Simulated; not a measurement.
**The substitutional impurity Bi_Al in AlN (F-43m) at charge 0**

Aim: the structure, spin and electronic states of Bi_Al in AlN (F-43m) with charge 0. The model is a cell of 54 host atoms with 1 Al taken out and 1 Bi put in.

Calculated with an electronic-structure code; plane-wave PAW DFT, r2SCAN; relaxation and single points of a defect supercell.

## Step 1: The structure

The cell holds 54 atoms: 26 Al, 27 N and 1 Bi. Cell: a = 9.269 Å, b = 9.269 Å, c = 9.269 Å, α = 60.0°, β = 60.0°, γ = 60.0°. It derives from AlN (space group F-43m). Nearest the centre at fractional (0.333, 0.667, 0.667): Bi35 at 0.00 Å, N34 at 1.89 Å, N30 at 1.89 Å, N18 at 1.89 Å, N36 at 1.89 Å, Al23 at 3.09 Å, Al31 at 3.09 Å, Al5 at 3.09 Å.

Coordinates:

```xyz
54
Lattice="0.0000 6.5542 6.5542 6.5542 0.0000 6.5542 6.5542 6.5542 0.0000" Properties=species:S:1:pos:R:3 pbc="T T T"
Al    0.0000    0.0000    0.0000
N     1.0924    1.0924    1.0924
Al    2.1847    2.1847    0.0000
N     3.2771    3.2771    1.0924
Al    4.3695    4.3695    0.0000
N     5.4618    5.4618    1.0924
Al    2.1847    0.0000    2.1847
N     3.2771    1.0924    3.2771
Al    4.3695    2.1847    2.1847
N     5.4618    3.2771    3.2771
Al    6.5542    4.3695    2.1847
N     7.6466    5.4618    3.2771
Al    4.3695    0.0000    4.3695
N     5.4618    1.0924    5.4618
Al    6.5542    2.1847    4.3695
N     7.6466    3.2771    5.4618
Al    8.7389    4.3695    4.3695
N     9.8313    5.4618    5.4618
Al    0.0000    2.1847    2.1847
N     1.0924    3.2771    3.2771
Al    2.1847    4.3695    2.1847
N     3.2771    5.4618    3.2771
Al    4.3695    6.5542    2.1847
N     5.4618    7.6466    3.2771
Al    2.1847    2.1847    4.3695
N     3.2771    3.2771    5.4618
Al    4.3695    4.3695    4.3695
N     5.4618    5.4618    5.4618
Al    6.5542    6.5542    4.3695
N     7.6466    7.6466    5.4618
Al    4.3695    2.1847    6.5542
N     5.4618    3.2771    7.6466
Al    6.5542    4.3695    6.5542
N     7.6466    5.4618    7.6466
Bi    8.7389    6.5542    6.5542
N     9.8313    7.6466    7.6466
Al    0.0000    4.3695    4.3695
N     1.0924    5.4618    5.4618
Al    2.1847    6.5542    4.3695
N     3.2771    7.6466    5.4618
Al    4.3695    8.7389    4.3695
N     5.4618    9.8313    5.4618
Al    2.1847    4.3695    6.5542
N     3.2771    5.4618    7.6466
Al    4.3695    6.5542    6.5542
N     5.4618    7.6466    7.6466
Al    6.5542    8.7389    6.5542
N     7.6466    9.8313    7.6466
Al    4.3695    4.3695    8.7389
N     5.4618    5.4618    9.8313
Al    6.5542    6.5542    8.7389
N     7.6466    7.6466    9.8313
Al    8.7389    8.7389    8.7389
N     9.8313    9.8313    9.8313
```

Screening for the image-charge correction: ε∞ = 4.64, ε0 = 8.51, computed on the host (DFPT, PBEsol, on the r2SCAN cell), and a cell off the functional's own equilibrium shifts the ionic part.

The cell's shortest repeat is 9.3 Å.

## Step 2: Geometry, r2SCAN

Random displacements of about 0.05 Å break the site symmetry at the start, so that the relaxation can reach a distorted minimum if there is one. Forces are taken at one point at (¼, ¼, ¼).

q0.relax/input.yaml

```yaml
crystal:
  lattice:
    - [0.0, 6.55418986, 6.55418986]
    - [6.55418986, 0.0, 6.55418986]
    - [6.55418986, 6.55418986, 0.0]
  atoms:
    - { symbol: Al, position: [0.0, 0.0, 0.0] }
    - { symbol: "N", position: [0.08333333, 0.08333333, 0.08333333] }
    - { symbol: Al, position: [0.0, 0.0, 0.33333333] }
    - { symbol: "N", position: [0.08333333, 0.08333333, 0.41666667] }
    - { symbol: Al, position: [0.0, 0.0, 0.66666667] }
    - { symbol: "N", position: [0.08333333, 0.08333333, 0.75] }
    - { symbol: Al, position: [0.0, 0.33333333, 0.0] }
    - { symbol: "N", position: [0.08333333, 0.41666667, 0.08333333] }
    - { symbol: Al, position: [0.0, 0.33333333, 0.33333333] }
    - { symbol: "N", position: [0.08333333, 0.41666667, 0.41666667] }
    - { symbol: Al, position: [0.0, 0.33333333, 0.66666667] }
    - { symbol: "N", position: [0.08333333, 0.41666667, 0.75] }
    - { symbol: Al, position: [0.0, 0.66666667, 0.0] }
    - { symbol: "N", position: [0.08333333, 0.75, 0.08333333] }
    - { symbol: Al, position: [0.0, 0.66666667, 0.33333333] }
    - { symbol: "N", position: [0.08333333, 0.75, 0.41666667] }
    - { symbol: Al, position: [0.0, 0.66666667, 0.66666667] }
    - { symbol: "N", position: [0.08333333, 0.75, 0.75] }
    - { symbol: Al, position: [0.33333333, 0.0, 0.0] }
    - { symbol: "N", position: [0.41666667, 0.08333333, 0.08333333] }
    - { symbol: Al, position: [0.33333333, 0.0, 0.33333333] }
    - { symbol: "N", position: [0.41666667, 0.08333333, 0.41666667] }
    - { symbol: Al, position: [0.33333333, 0.0, 0.66666667] }
    - { symbol: "N", position: [0.41666667, 0.08333333, 0.75] }
    - { symbol: Al, position: [0.33333333, 0.33333333, 0.0] }
    - { symbol: "N", position: [0.41666667, 0.41666667, 0.08333333] }
    - { symbol: Al, position: [0.33333333, 0.33333333, 0.33333333] }
    - { symbol: "N", position: [0.41666667, 0.41666667, 0.41666667] }
    - { symbol: Al, position: [0.33333333, 0.33333333, 0.66666667] }
    - { symbol: "N", position: [0.41666667, 0.41666667, 0.75] }
    - { symbol: Al, position: [0.33333333, 0.66666667, 0.0] }
    - { symbol: "N", position: [0.41666667, 0.75, 0.08333333] }
    - { symbol: Al, position: [0.33333333, 0.66666667, 0.33333333] }
    - { symbol: "N", position: [0.41666667, 0.75, 0.41666667] }
    - { symbol: Bi, position: [0.33333333, 0.66666667, 0.66666667] }
    - { symbol: "N", position: [0.41666667, 0.75, 0.75] }
    - { symbol: Al, position: [0.66666667, 0.0, 0.0] }
    - { symbol: "N", position: [0.75, 0.08333333, 0.08333333] }
    - { symbol: Al, position: [0.66666667, 0.0, 0.33333333] }
    - { symbol: "N", position: [0.75, 0.08333333, 0.41666667] }
    - { symbol: Al, position: [0.66666667, 0.0, 0.66666667] }
    - { symbol: "N", position: [0.75, 0.08333333, 0.75] }
    - { symbol: Al, position: [0.66666667, 0.33333333, 0.0] }
    - { symbol: "N", position: [0.75, 0.41666667, 0.08333333] }
    - { symbol: Al, position: [0.66666667, 0.33333333, 0.33333333] }
    - { symbol: "N", position: [0.75, 0.41666667, 0.41666667] }
    - { symbol: Al, position: [0.66666667, 0.33333333, 0.66666667] }
    - { symbol: "N", position: [0.75, 0.41666667, 0.75] }
    - { symbol: Al, position: [0.66666667, 0.66666667, 0.0] }
    - { symbol: "N", position: [0.75, 0.75, 0.08333333] }
    - { symbol: Al, position: [0.66666667, 0.66666667, 0.33333333] }
    - { symbol: "N", position: [0.75, 0.75, 0.41666667] }
    - { symbol: Al, position: [0.66666667, 0.66666667, 0.66666667] }
    - { symbol: "N", position: [0.75, 0.75, 0.75] }
  host:
    repeats: [3, 3, 3]
    atoms:
      - { symbol: Al, position: [0.0, 0.0, 0.0] }
      - { symbol: "N", position: [0.25, 0.25, 0.25] }
basis:
  ecutwfc: 500
  xc_grid: 2
hamiltonian:
  xc: r2scan
  pseudopotentials: { kind: paw, paw: { folder: soft_1 } }
kpoints:
  mp_grid: { grid: [1, 1, 1], shift: [0.25, 0.25, 0.25] }
scf:
  occupations: { method: fixed }
  max_iter: 60
output:
  forces: true
  charged_corrections:
    epsilon: 4.64
    static_epsilon: 8.51
    defect_position: [0.333333, 0.666667, 0.666667]
relax:
  f_tol: 0.02
  max_steps: 80
  random_displacement: { amplitude: 0.05, seed: 8692 }
checkpoint:
  write: "../q0.relax.run"
  compress: false
  write_wavefunctions: true
  write_every: 100000
```

Run with:

```
$ dft run input.yaml --threads 4 --pin off --max-ram 7536MiB --backend cpu --events-out ev --progress --plain --runs-dir out
```

Numbers of over 12 decimals in the logs are rounded to 6 here.

The program printed:

```text
[... repeated set-up lines and file paths are left out, and long positions are rounded to six places ...]
Engine: dft, aarch64-unknown-linux-gnu
Pseudopotentials: kind: paw
Pseudopotential: Al, paw, valence charge 3, recommended cutoff 500 eV (meta_gga), soft_1/Al.paw
Pseudopotential: N, paw, valence charge 5, recommended cutoff 500 eV (meta_gga), soft_1/N.paw
Pseudopotential: Bi, paw, valence charge 15, recommended cutoff 500 eV (meta_gga), soft_1/Bi.paw
Functional definition: r2SCAN
  parameter k0 = 0.174
  parameter k1 = 0.065
  parameter a1 = 4.9479
  exchange = r2scan_x(k0 = k0, k1 = k1, a1 = a1)
  correlation = r2scan_c
Crystal: 54 atoms, lattice volume = 563.102 Å³
Basis set: ecut = 500 eV, 14331 PW (Γ), exchange–correlation on 144×144×144 points (8 copies of the dense FFT grid, shifted against one another)
Bands: 168, of which v1, the nominal top of the filled ones, is band 114 counted from 1 (113 counted from 0)
Symmetry: 1 space group operations
k-points: 1
Non-local potential: Al, projectors of the file, l = 0: 2, l = 1: 2, l = 2: 1
Non-local potential: N, projectors of the file, l = 0: 2, l = 1: 2, l = 2: 1
Non-local potential: Bi, projectors of the file, l = 0: 2, l = 1: 2, l = 2: 2, l = 3: 1
PAW form: soft (Blöchl's): semilocal exchange-correlation on the pseudo side does not see the compensation charge
PAW frozen core: Al, regenerated for the run's functional (the file was generated under x = pbe(κ = 0.804, μ = 0.219515), c = pbe(β = 0.066725))
PAW frozen core: N, regenerated for the run's functional (the file was generated under x = pbe(κ = 0.804, μ = 0.219515), c = pbe(β = 0.066725))
PAW frozen core: Bi, regenerated for the run's functional (the file was generated under x = pbe(κ = 0.804, μ = 0.219515), c = pbe(β = 0.066725))
PAW one-centre angular grid: Al, 302 points (default); XC on 160 Gauss nodes
PAW one-centre angular grid: N, 302 points (default); XC on 160 Gauss nodes
PAW one-centre angular grid: Bi, 590 points (default); XC on 160 Gauss nodes
Initial density: superposition of atomic densities (chi_scale 0.1, normalization cell, long waves kept (reshape's long-wave potential 0.13 eV rms))
Initial wavefunctions: pseudopotential atomic-orbital guess
Functional: x = r2scan, c = r2scan; τ floored in thin density (d = 2e-4 eV/Å³)
SCF iter   1: F=—  HF=-36953.244396 eV  |F-HF|=—  |Δ(HF+E_count)|=         —  Δρ=1.37e-1  dr2=1.30e2  dr2_τ=1.53e1  ethr=3.10e-3  ⟨swp⟩=5.0  Hψ=577  notcnv=0  defer=50
preconditioner: auto → Resta (q_TF=auto, 2.347 Å⁻¹)  ε∞=3.3  [insulator: Δε(μ)=1.764 eV  Ē_g=15.304 eV  n_scr=112 (ndim 8)  ℏωp=23.1 eV  f_vac=0.000  ε∞_Penn≈3.3]
SCF iter   2: F=—  HF=-36921.189251 eV  |F-HF|=—  |Δ(HF+E_count)|=    3.21e1  Δρ=4.71e-2  dr2=8.66e0  dr2_τ=2.83e0  ethr=3.10e-3  ⟨swp⟩=3.0  Hψ=348  notcnv=0  defer=51
SCF iter   3: F=—  HF=-36923.635424 eV  |F-HF|=—  |Δ(HF+E_count)|=    2.45e0  Δρ=2.41e-2  dr2=2.06e0  dr2_τ=1.13e-1  ethr=3.10e-3  ⟨swp⟩=3.0  Hψ=206  notcnv=0  defer=51
SCF iter   4: F=—  HF=-36923.926951 eV  |F-HF|=—  |Δ(HF+E_count)|=   2.92e-1  Δρ=2.68e-3  dr2=3.54e-2  dr2_τ=4.77e-3  ethr=9.05e-4  ⟨swp⟩=3.0  Hψ=238  notcnv=0  defer=51
SCF iter   5: F=—  HF=-36923.926309 eV  |F-HF|=—  |Δ(HF+E_count)|=   6.42e-4  Δρ=1.21e-3  dr2=9.12e-3  dr2_τ=1.19e-3  ethr=1.55e-5  ⟨swp⟩=3.0  Hψ=234  notcnv=0  defer=52
SCF iter   6: F=—  HF=-36923.925318 eV  |F-HF|=—  |Δ(HF+E_count)|=   9.91e-4  Δρ=2.61e-4  dr2=4.43e-4  dr2_τ=2.39e-5  ethr=4.00e-6  ⟨swp⟩=2.0  Hψ=213  notcnv=0  defer=52
SCF iter   7: F=—  HF=-36923.925470 eV  |F-HF|=—  |Δ(HF+E_count)|=   1.52e-4  Δρ=1.11e-4  dr2=7.25e-5  dr2_τ=9.85e-6  ethr=1.94e-7  ⟨swp⟩=2.0  Hψ=232  notcnv=0  defer=52
SCF iter   8: F=-36923.925460 eV  HF=-36923.925461 eV  |F-HF|=9.31e-7  |Δ(HF+E_count)|=   9.29e-6  Δρ=2.76e-5  dr2=4.20e-6  dr2_τ=4.43e-7  ethr=4.39e-9  ⟨swp⟩=4.0  Hψ=627  notcnv=0
SCF 1 converged in 8 iterations: F = -36923.925460 eV  dr2 = 4.20e-6
  greatest PAW one-centre occupation: 0.989 electrons in one spin orbital (limit 2), on the Bi atom at site 34 (counted from 0), in its partial waves of l = 2
relax step   1: F+E_penalty+E_count = -36923.92545991 eV  Δ(F+E_penalty+E_count) = +0.000e0 eV  max|allowed force component| = 5.701e0 eV/Å  Δτ_max = 0.0000 Å  (8 SCF iters, dr2 threshold 1.00e-5 eV, accepted)
[... the SCF cycles and remarks between the steps are left out from here to the last step ...]
relax step   2: F+E_penalty+E_count = -36928.89523929 eV  Δ(F+E_penalty+E_count) = -4.970e0 eV  max|allowed force component| = 2.071e0 eV/Å  Δτ_max = 0.1961 Å  (7 SCF iters, dr2 threshold 1.00e-4 eV, accepted)
relax step   3: F+E_penalty+E_count = -36929.98873457 eV  Δ(F+E_penalty+E_count) = -1.093e0 eV  max|allowed force component| = 6.283e-1 eV/Å  Δτ_max = 0.1742 Å  (6 SCF iters, dr2 threshold 1.00e-4 eV, accepted)
relax step   4: F+E_penalty+E_count = -36929.98300511 eV  Δ(F+E_penalty+E_count) = +5.729e-3 eV  max|allowed force component| = 1.113e0 eV/Å  Δτ_max = 0.2000 Å  (6 SCF iters, dr2 threshold 3.63e-5 eV, rejected (line search))
relax step   5: F+E_penalty+E_count = -36930.11178030 eV  Δ(F+E_penalty+E_count) = -1.230e-1 eV  max|allowed force component| = 1.532e-1 eV/Å  Δτ_max = 0.0660 Å  (9 SCF iters, accepted)
relax step   6: F+E_penalty+E_count = -36930.11272081 eV  Δ(F+E_penalty+E_count) = -9.405e-4 eV  max|allowed force component| = 1.047e-1 eV/Å  Δτ_max = 0.0439 Å  (6 SCF iters, dr2 threshold 1.47e-6 eV, accepted)
relax step   7: F+E_penalty+E_count = -36930.11565223 eV  Δ(F+E_penalty+E_count) = -2.931e-3 eV  max|allowed force component| = 1.802e-2 eV/Å  Δτ_max = 0.0248 Å  (6 SCF iters, dr2 threshold 6.85e-7 eV, accepted)
iter 1 solved again at ethr=5.61e-11 eV; its pass at ethr=3.10e-3 eV (dr2=1.28e-7 eV) is discarded
SCF iter   1: F=—  HF=-36930.115652 eV  |F-HF|=—  |Δ(HF+E_count)|=         —  Δρ=5.50e-6  dr2=1.28e-7  dr2_τ=1.73e-8  ethr=5.61e-11  ⟨swp⟩=1.0  Hψ=395  notcnv=0  defer=47
SCF iter   2: F=-36930.115652 eV  HF=-36930.115652 eV  |F-HF|=1.53e-8  |Δ(HF+E_count)|=   6.66e-9  Δρ=2.28e-6  dr2=1.75e-8  dr2_τ=3.40e-9  ethr=4.39e-11  ⟨swp⟩=2.0  Hψ=452  notcnv=0
SCF 8 converged in 2 iterations: F = -36930.115652 eV  dr2 = 1.75e-8
relax step   8: F+E_penalty+E_count = -36930.11565229 eV  Δ(F+E_penalty+E_count) = -5.524e-8 eV  max|allowed force component| = 1.802e-2 eV/Å  Δτ_max = 0.0000 Å  (2 SCF iters, accepted)
NSCF: frozen V_eff on 1 k-points
the band table was solved once a step of the walk had ended and its energy, with any forces and stress, was formed, with the checks that follow a solve (935 applications of the Hamiltonian). They found nothing against the state; [...]
iter 1 solved again at ethr=7.70e-12 eV; its pass at ethr=3.10e-3 eV (dr2=1.75e-8 eV) is discarded
SCF iter   1: F=—  HF=-36930.115652 eV  |F-HF|=—  |Δ(HF+E_count)|=         —  Δρ=2.28e-6  dr2=1.75e-8  dr2_τ=3.39e-9  ethr=7.70e-12  ⟨swp⟩=1.0  Hψ=470  notcnv=0
SCF iter   2: F=-36930.115652 eV  HF=-36930.115652 eV  |F-HF|=6.50e-9  |Δ(HF+E_count)|=   1.08e-8  Δρ=1.37e-6  dr2=7.06e-9  dr2_τ=2.83e-10  ethr=7.67e-12  ⟨swp⟩=3.0  Hψ=368  notcnv=0
SCF 9 converged in 2 iterations: F = -36930.115652 eV  dr2 = 7.06e-9
NSCF: frozen V_eff on 1 k-points
the band table was solved once a step of the walk had ended and its energy, with any forces and stress, was formed, with the checks that follow a solve (644 applications of the Hamiltonian). They found nothing against the state; [...]
SCF converged after 2 iterations
Free energy (F): -36930.115652 eV
Harris-Foulkes:  -36930.115652 eV  (|F-HF|=6.50e-9)
Internal energy: -36930.115652 eV  (E = F + TS)
E sigma→0 (E₀):  -36930.115652 eV
Fermi energy:    9.757041 eV
--- Per-component energies (eV) ---
  E_band       = 285.812432
  E_kinetic    = 4520.657925
  E_local      = -7194.047944  (includes V_loc(G=0)·N_el)
  E_nonlocal   = 1582.040196
  E_hartree    = 2734.088086
  E_xc         = -2714.130838
  E_vxc        = -3303.758565  (∫ρ·V_xc dr)
  E_paw        = -26549.141298  (= ΣΔE_a)
  E_vpaw       = -965.020089  (= ΣTr[D̂ρ^β])
  E_aug_tail   = -0.000045  (compensation charges beyond the density's cutoff)
  E_vtau       = 177.764966  (kinetic-family band-sum trace: ∫τ·v_τ [+ j·A + Jᵃ·Aᵃ] dr)
  E_ewald      = -9308.096036
  E_core_change = -1.485699  (= ΣΔE_core)
  E_smearing   = -0.000000  (= −TS)
  E_closure    = -0.000000  (closes the sum)
  Σ components = -36930.115652   (vs F -36930.115652, Δ=0.00e0)
--- Forces (eV/Å), atoms counted from 1 ---
  atom   1  Al     0.00520584     0.00201009     0.00347384
  atom   2  N      0.00131197    -0.00218799    -0.00215485
  [... 2 atoms left out ...]
  atom   5  Al     0.00068300     0.00183330    -0.00029968
  [... 7 atoms left out ...]
  atom  13  Al     0.00211204     0.00016045     0.00005134
  [... 4 atoms left out ...]
  atom  18  N     -0.00973954    -0.00235191    -0.00110084
  [... 4 atoms left out ...]
  atom  23  Al     0.00854678     0.00844890     0.00525700
  [... 6 atoms left out ...]
  atom  30  N     -0.00406893    -0.00436831    -0.00691189
  atom  31  Al     0.01132221     0.00923516     0.00815525
  [... 2 atoms left out ...]
  atom  34  N     -0.00233202    -0.00595722    -0.01136929
  atom  35  Bi    -0.00706836    -0.01795524    -0.00748729
  atom  36  N      0.00221348    -0.00024911    -0.00265655
  [... 16 atoms left out ...]
  atom  53  Al     0.00673522     0.01067132     0.00776025
  [... 1 atom left out ...]
  max |Σ_I F_I| component: 1.95e-2 eV/Å
--- Band table (eV) ---
  k-point 0: bands = ["-14.3990", "-14.3786", "-14.3782", "-14.2623", [... 160 left out ...] "18.7051", "19.0330", "19.0332", "19.0680"]
--- Relaxed structure (8 steps of the walk, 7 accepted, 0 SCFs on fresh bases) ---
  F+E_penalty+E_count = -36930.11565229 eV   max|allowed force component| = 1.802e-2 eV/Å
  atoms:
    - { symbol: Al, position: [-0.000676, -0.000399, 0.000801] }
    - { symbol: N, position: [0.083223, 0.083156, 0.084391] }
    [... 2 atoms left out ...]
    - { symbol: Al, position: [-0.008186, 0.005648, 0.668704] }
    [... 7 atoms left out ...]
    - { symbol: Al, position: [-0.008165, 0.667470, 0.006874] }
    [... 4 atoms left out ...]
    - { symbol: N, position: [0.037005, 0.766168, 0.767414] }
    [... 4 atoms left out ...]
    - { symbol: Al, position: [0.332774, 0.004491, 0.667309] }
    [... 6 atoms left out ...]
    - { symbol: N, position: [0.432783, 0.370533, 0.767341] }
    - { symbol: Al, position: [0.332759, 0.666119, 0.005643] }
    [... 2 atoms left out ...]
    - { symbol: N, position: [0.432835, 0.766116, 0.371704] }
    - { symbol: Bi, position: [0.330443, 0.663833, 0.665095] }
    - { symbol: N, position: [0.427871, 0.761228, 0.762393] }
    [... 16 atoms left out ...]
    - { symbol: Al, position: [0.671088, 0.666137, 0.667310] }
    [... 1 atom left out ...]
```

The job ended after 71 s (4 threads of Arm Neoverse V1, shared host; peak memory 1.2 GiB).

The steps of the relaxation:

| step | energy less that of the first step (eV) | largest force component (eV/Å) |
| --- | --- | --- |
| 1 | 0.0000 | 5.7008 |
| 2 | -4.9698 | 2.0714 |
| 3 | -6.0633 | 0.6283 |
| 4 | -6.0575 | 1.1130 |
| 5 | -6.1863 | 0.1532 |
| 6 | -6.1873 | 0.1047 |
| 7 | -6.1902 | 0.0180 |
| 8 | -6.1902 | 0.0180 |

Relaxation step 4 was tried and not accepted.

The atoms that moved most (Å, from the sites as typed, ahead of the random displacement, the mean shift of all atoms taken out):

| atom | dx | dy | dz | length |
| --- | --- | --- | --- | --- |
| N18 | 0.217 | -0.192 | -0.192 | 0.348 |
| N34 | -0.192 | -0.191 | 0.217 | 0.347 |
| N30 | -0.191 | 0.217 | -0.191 | 0.347 |
| N36 | 0.152 | 0.152 | 0.153 | 0.264 |
| Al25 | -0.011 | 0.048 | -0.043 | 0.065 |
| Al5 | 0.048 | -0.043 | -0.011 | 0.065 |
| Al51 | -0.043 | -0.011 | 0.048 | 0.065 |
| Al13 | 0.048 | -0.011 | -0.043 | 0.065 |

The largest force component ends at 0.0180 eV/Å, within the tolerance of 0.02 eV/Å. The energy fell by 6.19 eV, counted from the randomly displaced start.

Neighbours of Bi35 at the end:

| atom | distance (Å) |
| --- | --- |
| N36 | 2.211 |
| N30 | 2.221 |
| N34 | 2.222 |
| N18 | 2.222 |
| Al29 | 3.103 |
| Al17 | 3.103 |
| Al33 | 3.103 |
| Al13 | 3.154 |
| Al21 | 3.154 |
| Al25 | 3.154 |
| Al5 | 3.154 |
| Al47 | 3.154 |
| Al51 | 3.154 |
| Al31 | 3.178 |
| Al53 | 3.179 |
| Al23 | 3.179 |

(Part 1 of 2 ends here.)

[Logs are printed without paths, hosts, clocks, repeated set-up lines and the standing remarks that a program may print on its own settings, such as how far it seeks lower states.]

[Hosts, paths, dates, database ids (printed as entryN), source tags and the programs' standing remarks are cut or masked in the printed files.]

[A defect's name tells the site on which it was built; relaxed atoms can leave that site.]

[For some hosts the program warned that the k-mesh of the response run may be too coarse for force constants and the static dielectric constant; such warnings are not shown here.]
